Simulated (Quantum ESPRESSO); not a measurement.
# InAs: band edges against volume

How do the gap and the masses of InAs follow its volume? The cell was relaxed beforehand at this level; its volume lies 1.9 % over that of the starting entry.

Method: DFT PBEsol, scalar-relativistic, plane waves, GBRV ultrasoft pseudopotentials, in Quantum ESPRESSO 7.5.

The database entry behind the starting cell differs from later determinations by our own check (about 0.4 % short), so it need not match the best structure at ambient conditions.

### 1. Starting point

Symmetry: F-43m, No. 216, cubic system. The conventional cell has a = 6.074 Å, b = 6.074 Å, c = 6.074 Å, α = 90.00°, β = 90.00°, γ = 90.00°. Nearest to In lie 4 As at 2.63 Å. As has 4 In at 2.63 Å nearest. Farther neighbours are not listed.

As a file:

```cif
data_structure
_symmetry_space_group_name_H-M 'P 1'
_symmetry_Int_Tables_number 1
_cell_length_a 4.2951
_cell_length_b 4.2951
_cell_length_c 4.2951
_cell_angle_alpha 60.000
_cell_angle_beta 60.000
_cell_angle_gamma 60.000
_cell_volume 56.03
loop_
_atom_site_label
_atom_site_type_symbol
_atom_site_fract_x
_atom_site_fract_y
_atom_site_fract_z
_atom_site_occupancy
In1 In 0.00000 0.00000 0.00000 1
As2 As 0.75000 0.75000 0.75000 1
```

### 2. Ground state

The ground state of the cell from which the strained cells are made.

The input, scf.in:

```
&control
   calculation = 'scf'
   prefix = 'x'
   outdir = './tmp'
   pseudo_dir = './pseudo'
   tprnfor = .true.
   tstress = .true.
/
&system
   ibrav = 0
   nat = 2
   ntyp = 2
   ecutwfc = 40.0
   ecutrho = 240.0
   occupations = 'smearing'
   smearing = 'mv'
   degauss = 0.02
/
&electrons
   conv_thr = 1.0d-12
   mixing_beta = 0.7
   electron_maxstep = 100
/
ATOMIC_SPECIES
 In    114.8180  In.upf
 As     74.9216  As.upf
CELL_PARAMETERS angstrom
     0.000000000    3.037118389    3.037118389
     3.037118389    0.000000000    3.037118389
     3.037118389    3.037118389    0.000000000
ATOMIC_POSITIONS crystal
 In     0.000000000   0.000000000   0.000000000
 As     0.750000000   0.750000000   0.750000000
K_POINTS automatic
 8 8 8 0 0 0
```

Started as:

```
> OMP_NUM_THREADS=1 mpirun -n 4 pw.x -nk 4 -in scf.in > scf.out
```

Output:

```text
Program PWSCF v.7.5

     This program is part of the open-source Quantum ESPRESSO suite
     for quantum simulation of materials; please cite
         "P. Giannozzi et al., J. Phys.:Condens. Matter 21 395502 (2009);
         "P. Giannozzi et al., J. Phys.:Condens. Matter 29 465901 (2017);
         "P. Giannozzi et al., J. Chem. Phys. 152 154105 (2020);
     in publications or presentations arising from this work. More details at

[...]
Computing stress (Cartesian axis) and pressure

          total   stress  (Ry/bohr**3)                   (kbar)     P=       -0.47
  -0.00000320  -0.00000000   0.00000000           -0.47       -0.00        0.00
  -0.00000000  -0.00000320  -0.00000000           -0.00       -0.47       -0.00
  -0.00000000  -0.00000000  -0.00000320           -0.00       -0.00       -0.47

     Writing all to output data dir ./tmp/x.save/ :
     XML data file, charge density, pseudopotentials, collected wavefunctions

   JOB DONE.
[key lines of the parts left out:]
!    total energy              =    -173.19532405 Ry
the Fermi energy is     6.3624 ev
convergence has been achieved in  11 iterations
```

Run time: 5.6 s. Hardware: 4 MPI ranks of Arm Neoverse V2, shared host; peak memory 0.08 GiB; 22 s of CPU time.

Numbers from this step:

```
free energy                  : -2356.4424 eV
energy per atom              : -1178.2212 eV
volume per atom              : 28.01 Å³
pressure                     : -0.04700 GPa
gap on the ground-state mesh : 0 eV
```

The run ends at a pressure of -0.05 GPa.

### 3. Cell, V/V0 = 1

The unstrained member of the series.

Edit scf.in of step 2 so:

```diff
@@ -15,7 +15,7 @@
    occupations = 'smearing'
-   smearing = 'mv'
-   degauss = 0.02
+   smearing = 'gaussian'
+   degauss = 0.001
 /
 &electrons
-   conv_thr = 1.0d-12
+   conv_thr = 1.0d-10
    mixing_beta = 0.7
```

Output:

```text
[banner, memory and clock lines left out]
Program PWSCF v.7.5

     Message from routine setup:
     using ibrav=0 with symmetry is DISCOURAGED, use correct ibrav instead

     G-vector sticks info

     bravais-lattice index     =            0
     lattice parameter (alat)  =       8.1166  a.u.
     unit-cell volume          =     378.1044 (a.u.)^3
     number of atoms/cell      =            2
     number of atomic types    =            2
[...]
Total force =     0.000000     Total SCF correction =     0.000000

     Computing stress (Cartesian axis) and pressure

          total   stress  (Ry/bohr**3)                   (kbar)     P=       -0.42
  -0.00000285  -0.00000000  -0.00000000           -0.42       -0.00       -0.00
  -0.00000000  -0.00000285   0.00000000           -0.00       -0.42        0.00
   0.00000000   0.00000000  -0.00000285            0.00        0.00       -0.42

     XML data file, charge density, pseudopotentials, collected wavefunctions
[key lines of the parts left out:]
!    total energy              =    -173.19550140 Ry
the Fermi energy is     6.3463 ev
convergence has been achieved in  10 iterations
```

Run time: 5.1 s. Hardware: 4 MPI ranks; peak memory 0.08 GiB; 20 s of CPU time.

The pressure is -0.04 GPa.

The run ends at a pressure of -0.04 GPa.

### 4. Cell, V/V0 = 0.98

The volume is imposed; shape and ions relax where symmetry leaves them free.

The cell differs from the one that the last finished run ended in (a 4.295 → 4.266 Å, b 4.295 → 4.266 Å, c 4.295 → 4.266 Å).

Edit scf.in of step 3 so:

```diff
@@ -27,5 +27,5 @@
 CELL_PARAMETERS angstrom
-     0.000000000    3.037118389    3.037118389
-     3.037118389    0.000000000    3.037118389
-     3.037118389    3.037118389    0.000000000
+     0.000000000    3.016734430    3.016734430
+     3.016734430    0.000000000    3.016734430
+     3.016734430    3.016734430    0.000000000
 ATOMIC_POSITIONS crystal
```

Output:

```text
[banner, memory and clock lines left out]
Program PWSCF v.7.5

     Message from routine setup:
     using ibrav=0 with symmetry is DISCOURAGED, use correct ibrav instead

     G-vector sticks info

     bravais-lattice index     =            0
     lattice parameter (alat)  =       8.0622  a.u.
     unit-cell volume          =     370.5423 (a.u.)^3
     number of atoms/cell      =            2
     number of atomic types    =            2
[...]
Total force =     0.000000     Total SCF correction =     0.000000

     Computing stress (Cartesian axis) and pressure

          total   stress  (Ry/bohr**3)                   (kbar)     P=       11.81
   0.00008030   0.00000000  -0.00000000           11.81        0.00       -0.00
   0.00000000   0.00008030   0.00000000            0.00       11.81        0.00
   0.00000000   0.00000000   0.00008030            0.00        0.00       11.81

     XML data file, charge density, pseudopotentials, collected wavefunctions
[key lines of the parts left out:]
!    total energy              =    -173.19493033 Ry
the Fermi energy is     6.5924 ev
convergence has been achieved in  10 iterations
```

Elapsed: 4.9 s, on 4 MPI ranks; peak memory 0.16 GiB.

The pressure is 1.18 GPa.

The run ends at a pressure of 1.18 GPa.

### 5. Cell, V/V0 = 1.02

The cell differs from the one that the last finished run ended in (a 4.266 → 4.324 Å, b 4.266 → 4.324 Å, c 4.266 → 4.324 Å).

Edit scf.in of step 4 so:

```diff
@@ -27,5 +27,5 @@
 CELL_PARAMETERS angstrom
-     0.000000000    3.016734430    3.016734430
-     3.016734430    0.000000000    3.016734430
-     3.016734430    3.016734430    0.000000000
+     0.000000000    3.057232342    3.057232342
+     3.057232342    0.000000000    3.057232342
+     3.057232342    3.057232342    0.000000000
 ATOMIC_POSITIONS crystal
```

Output:

```text
[banner, memory and clock lines left out]
Program PWSCF v.7.5

     Message from routine setup:
     using ibrav=0 with symmetry is DISCOURAGED, use correct ibrav instead

     G-vector sticks info

     bravais-lattice index     =            0
     lattice parameter (alat)  =       8.1704  a.u.
     unit-cell volume          =     385.6665 (a.u.)^3
     number of atoms/cell      =            2
     number of atomic types    =            2
[...]
Total force =     0.000000     Total SCF correction =     0.000000

     Computing stress (Cartesian axis) and pressure

          total   stress  (Ry/bohr**3)                   (kbar)     P=      -11.27
  -0.00007663  -0.00000000  -0.00000000          -11.27       -0.00       -0.00
  -0.00000000  -0.00007663  -0.00000000           -0.00      -11.27       -0.00
  -0.00000000  -0.00000000  -0.00007663           -0.00       -0.00      -11.27

     XML data file, charge density, pseudopotentials, collected wavefunctions
[key lines of the parts left out:]
!    total energy              =    -173.19546194 Ry
the Fermi energy is     6.1107 ev
convergence has been achieved in  10 iterations
```

Run time: 5.2 s. Hardware: 4 MPI ranks; peak memory 0.16 GiB; 20 s of CPU time.

The pressure is -1.13 GPa.

The run ends at a pressure of -1.13 GPa.

### 6. Cell, V/V0 = 0.96

The cell differs from the one that the last finished run ended in (a 4.324 → 4.237 Å, b 4.324 → 4.237 Å, c 4.324 → 4.237 Å).

Edit scf.in of step 5 so:

```diff
@@ -27,5 +27,5 @@
 CELL_PARAMETERS angstrom
-     0.000000000    3.057232342    3.057232342
-     3.057232342    0.000000000    3.057232342
-     3.057232342    3.057232342    0.000000000
+     0.000000000    2.996071217    2.996071217
+     2.996071217    0.000000000    2.996071217
+     2.996071217    2.996071217    0.000000000
 ATOMIC_POSITIONS crystal
```

Output:

```text
[banner, memory and clock lines left out]
Program PWSCF v.7.5

     Message from routine setup:
     using ibrav=0 with symmetry is DISCOURAGED, use correct ibrav instead

     G-vector sticks info

     bravais-lattice index     =            0
     lattice parameter (alat)  =       8.0069  a.u.
     unit-cell volume          =     362.9802 (a.u.)^3
     number of atoms/cell      =            2
     number of atomic types    =            2
[...]
Total force =     0.000000     Total SCF correction =     0.000000

     Computing stress (Cartesian axis) and pressure

          total   stress  (Ry/bohr**3)                   (kbar)     P=       25.50
   0.00017333  -0.00000000  -0.00000000           25.50       -0.00       -0.00
  -0.00000000   0.00017333  -0.00000000           -0.00       25.50       -0.00
  -0.00000000  -0.00000000   0.00017333           -0.00       -0.00       25.50

     XML data file, charge density, pseudopotentials, collected wavefunctions
[key lines of the parts left out:]
!    total energy              =    -173.19368579 Ry
the Fermi energy is     6.8498 ev
convergence has been achieved in  10 iterations
```

Run time: 4.8 s. Hardware: 4 MPI ranks; peak memory 0.16 GiB.

The pressure is 2.55 GPa.

The run ends at a pressure of 2.55 GPa.

### 7. Cell, V/V0 = 1.04

The cell differs from the one that the last finished run ended in (a 4.237 → 4.352 Å, b 4.237 → 4.352 Å, c 4.237 → 4.352 Å).

Edit scf.in of step 6 so:

```diff
@@ -27,5 +27,5 @@
 CELL_PARAMETERS angstrom
-     0.000000000    2.996071217    2.996071217
-     2.996071217    0.000000000    2.996071217
-     2.996071217    2.996071217    0.000000000
+     0.000000000    3.077085056    3.077085056
+     3.077085056    0.000000000    3.077085056
+     3.077085056    3.077085056    0.000000000
 ATOMIC_POSITIONS crystal
```

Output:

```text
[banner, memory and clock lines left out]
Program PWSCF v.7.5

     Message from routine setup:
     using ibrav=0 with symmetry is DISCOURAGED, use correct ibrav instead

     G-vector sticks info

     bravais-lattice index     =            0
     lattice parameter (alat)  =       8.2234  a.u.
     unit-cell volume          =     393.2286 (a.u.)^3
     number of atoms/cell      =            2
     number of atomic types    =            2
[...]
Total force =     0.000000     Total SCF correction =     0.000000

     Computing stress (Cartesian axis) and pressure

          total   stress  (Ry/bohr**3)                   (kbar)     P=      -20.95
  -0.00014244   0.00000000   0.00000000          -20.95        0.00        0.00
   0.00000000  -0.00014244   0.00000000            0.00      -20.95        0.00
   0.00000000   0.00000000  -0.00014244            0.00        0.00      -20.95

     XML data file, charge density, pseudopotentials, collected wavefunctions
[key lines of the parts left out:]
!    total energy              =    -173.19489988 Ry
the Fermi energy is     5.8848 ev
convergence has been achieved in  10 iterations
```

It took 5.2 s on 4 MPI ranks; peak memory 0.16 GiB; 21 s of CPU time.

The pressure is -2.09 GPa.

The run ends at a pressure of -2.09 GPa.

### 8. Cell, V/V0 = 0.94

The cell differs from the one that the last finished run ended in (a 4.352 → 4.207 Å, b 4.352 → 4.207 Å, c 4.352 → 4.207 Å).

Edit scf.in of step 7 so:

```diff
@@ -27,5 +27,5 @@
 CELL_PARAMETERS angstrom
-     0.000000000    3.077085056    3.077085056
-     3.077085056    0.000000000    3.077085056
-     3.077085056    3.077085056    0.000000000
+     0.000000000    2.975118984    2.975118984
+     2.975118984    0.000000000    2.975118984
+     2.975118984    2.975118984    0.000000000
 ATOMIC_POSITIONS crystal
```

Output:

```text
[banner, memory and clock lines left out]
Program PWSCF v.7.5

     Message from routine setup:
     using ibrav=0 with symmetry is DISCOURAGED, use correct ibrav instead

     G-vector sticks info

     bravais-lattice index     =            0
     lattice parameter (alat)  =       7.9509  a.u.
     unit-cell volume          =     355.4182 (a.u.)^3
     number of atoms/cell      =            2
     number of atomic types    =            2
[...]
Total force =     0.000000     Total SCF correction =     0.000000

     Computing stress (Cartesian axis) and pressure

          total   stress  (Ry/bohr**3)                   (kbar)     P=       40.88
   0.00027792   0.00000000   0.00000000           40.88        0.00        0.00
   0.00000000   0.00027792   0.00000000            0.00       40.88        0.00
   0.00000000   0.00000000   0.00027792            0.00        0.00       40.88

     XML data file, charge density, pseudopotentials, collected wavefunctions
[key lines of the parts left out:]
!    total energy              =    -173.19168689 Ry
the Fermi energy is     7.1189 ev
convergence has been achieved in  10 iterations
```

Run time: 4.8 s. Hardware: 4 MPI ranks; peak memory 0.16 GiB.

The pressure is 4.09 GPa.

The run ends at a pressure of 4.09 GPa.

### 9. Cell, V/V0 = 1.06

The cell differs from the one that the last finished run ended in (a 4.207 → 4.379 Å, b 4.207 → 4.379 Å, c 4.207 → 4.379 Å).

Edit scf.in of step 8 so:

```diff
@@ -27,5 +27,5 @@
 CELL_PARAMETERS angstrom
-     0.000000000    2.975118984    2.975118984
-     2.975118984    0.000000000    2.975118984
-     2.975118984    2.975118984    0.000000000
+     0.000000000    3.096684853    3.096684853
+     3.096684853    0.000000000    3.096684853
+     3.096684853    3.096684853    0.000000000
 ATOMIC_POSITIONS crystal
```

Output:

```text
[banner, memory and clock lines left out]
Program PWSCF v.7.5

     Message from routine setup:
     using ibrav=0 with symmetry is DISCOURAGED, use correct ibrav instead

     G-vector sticks info

     bravais-lattice index     =            0
     lattice parameter (alat)  =       8.2758  a.u.
     unit-cell volume          =     400.7907 (a.u.)^3
     number of atoms/cell      =            2
     number of atomic types    =            2
[...]
Total force =     0.000000     Total SCF correction =     0.000000

     Computing stress (Cartesian axis) and pressure

          total   stress  (Ry/bohr**3)                   (kbar)     P=      -29.62
  -0.00020135   0.00000000   0.00000000          -29.62        0.00        0.00
   0.00000000  -0.00020135  -0.00000000            0.00      -29.62       -0.00
   0.00000000  -0.00000000  -0.00020135            0.00       -0.00      -29.62

     XML data file, charge density, pseudopotentials, collected wavefunctions
[key lines of the parts left out:]
!    total energy              =    -173.19386835 Ry
the Fermi energy is     5.6681 ev
convergence has been achieved in  10 iterations
```

The job ended after 5.2 s (4 MPI ranks; peak memory 0.16 GiB; 21 s of CPU time).

The pressure is -2.96 GPa.

The run ends at a pressure of -2.96 GPa.

### 10. Cell, V/V0 = 0.91

The cell differs from the one that the last finished run ended in (a 4.379 → 4.162 Å, b 4.379 → 4.162 Å, c 4.379 → 4.162 Å).

Edit scf.in of step 9 so:

```diff
@@ -27,5 +27,5 @@
 CELL_PARAMETERS angstrom
-     0.000000000    3.096684853    3.096684853
-     3.096684853    0.000000000    3.096684853
-     3.096684853    3.096684853    0.000000000
+     0.000000000    2.943125978    2.943125978
+     2.943125978    0.000000000    2.943125978
+     2.943125978    2.943125978    0.000000000
 ATOMIC_POSITIONS crystal
```

Output:

```text
[banner, memory and clock lines left out]
Program PWSCF v.7.5

     Message from routine setup:
     using ibrav=0 with symmetry is DISCOURAGED, use correct ibrav instead

     G-vector sticks info

     bravais-lattice index     =            0
     lattice parameter (alat)  =       7.8654  a.u.
     unit-cell volume          =     344.0750 (a.u.)^3
     number of atoms/cell      =            2
     number of atomic types    =            2
[...]
Total force =     0.000000     Total SCF correction =     0.000000

     Computing stress (Cartesian axis) and pressure

          total   stress  (Ry/bohr**3)                   (kbar)     P=       66.84
   0.00045438  -0.00000000  -0.00000000           66.84       -0.00       -0.00
  -0.00000000   0.00045438  -0.00000000           -0.00       66.84       -0.00
  -0.00000000  -0.00000000   0.00045438           -0.00       -0.00       66.84

     XML data file, charge density, pseudopotentials, collected wavefunctions
[key lines of the parts left out:]
!    total energy              =    -173.18711872 Ry
the Fermi energy is     7.5949 ev
convergence has been achieved in  10 iterations
```

The job ended after 3.6 s (4 MPI ranks; peak memory 0.17 GiB).

The pressure is 6.68 GPa.

The run ends at a pressure of 6.68 GPa.

(Part 1 of 2 ends here.)

[Launcher and loader lines and one remark on files are left out of these logs.]

[Logs are printed without paths, hosts, clocks, repeated set-up lines and the standing remarks that a program may print on its own settings, such as how far it seeks lower states.]

[Hosts, paths, dates, database ids (printed as entryN), source tags and the programs' standing remarks are cut or masked in the printed files.]
